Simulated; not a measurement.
In doubt: masses and optical values from hybrid runs of this build are listed as unsure (in some of the runs), which bears on the screening that GW takes from such a start.

The crystal is ReS2 (P-1).

```
Re S
1.0
     6.29895   -0.00647   -0.00617
     3.08751    5.60958    0.00843
     0.11272    3.34749   12.00625
Re S
8 16
Direct
  0.18751 0.06517 0.24598
  0.31246 0.43474 0.25401
  0.76173 0.03641 0.24876
  0.68754 0.56526 0.74599
  0.81249 0.93483 0.75402
  0.26176 0.53650 0.74877
  0.73824 0.46350 0.25123
  0.23827 0.96359 0.75124
  0.90629 0.71288 0.15215
  0.60146 0.77916 0.87968
  0.36404 0.75275 0.13858
  0.14468 0.72171 0.89439
  0.35535 0.77837 0.60562
  0.13593 0.74716 0.36141
  0.63596 0.24725 0.86142
  0.86407 0.25284 0.63859
  0.10142 0.27908 0.37966
  0.59369 0.78703 0.34783
  0.09371 0.28712 0.84785
  0.40631 0.21297 0.65217
  0.85532 0.27829 0.10561
  0.64465 0.22163 0.39438
  0.39854 0.22084 0.12032
  0.89858 0.72092 0.62034
```

The structure was relaxed with LDA. The runs that relaxed it are not among those shown. Spin-orbit coupling is left out unless a run names it. PAW set soft_2, made with PBE.

Gaps computed with an electronic-structure code without a self-energy: HSE06 1.83 eV and PBE0 2.49 eV.

**Question.** What gap should G0W0 on HSE06 give (4×4×2 mesh, 588 empty bands, screening to 72 eV, default PAW files)?

About 1.92 eV: on its mesh the run moves the gap from 1.83 eV by +0.09 eV. Among the scalar-relativistic levels given, HSE06 is nearest (−0.09 eV). Bands and cutoff are finite, so the gap is not at the basis limit. The miss can reach some tenths of an eV and take either sign; the mesh is an error of its own. The runs have no spin polarisation. For a closed low-spin shell that is the natural state; where a d or f shell is open it is a constraint, and the gap is then not the crystal's own. With d states at the gap, one-shot GW leans hard on its start. The many-body steps are scalar-relativistic: spin-orbit coupling is not in them.

Run times and hardware (ReS2, 24 atoms, k-mesh 4×4×2, cutoff 420 eV), all on 1 × NVIDIA GB200 (shared by up to 2 runs) with 32 threads of Arm Neoverse V2, shared host:

| run | level | empty bands | screening cutoff | frequencies | wall time |
| --- | --- | --- | --- | --- | --- |
| SCF and bands | HSE06 | – | – | – | 36 s |
| G0W0 | HSE06 | 588 | 72 eV | contour deformation | 3.1 min |
| SCF and bands | PBE0 | – | – | – | 41 s |

[Paths, hosts, dates, memory and timing lines, banners, echoed tables and standing remarks are left out of the program output.]

[Logs are printed without paths, hosts, clocks, repeated set-up lines and the standing remarks that a program may print on its own settings, such as how far it seeks lower states.]

[Runs of the session that timed out or met a known fault of the program may be left out.]

[Cells called generated may have been cut or substituted from an entry of the Crystallography Open Database or the Materials Project.]

[Hosts, paths, dates, database ids (printed as entryN), source tags and the programs' standing remarks are cut or masked in the printed files.]
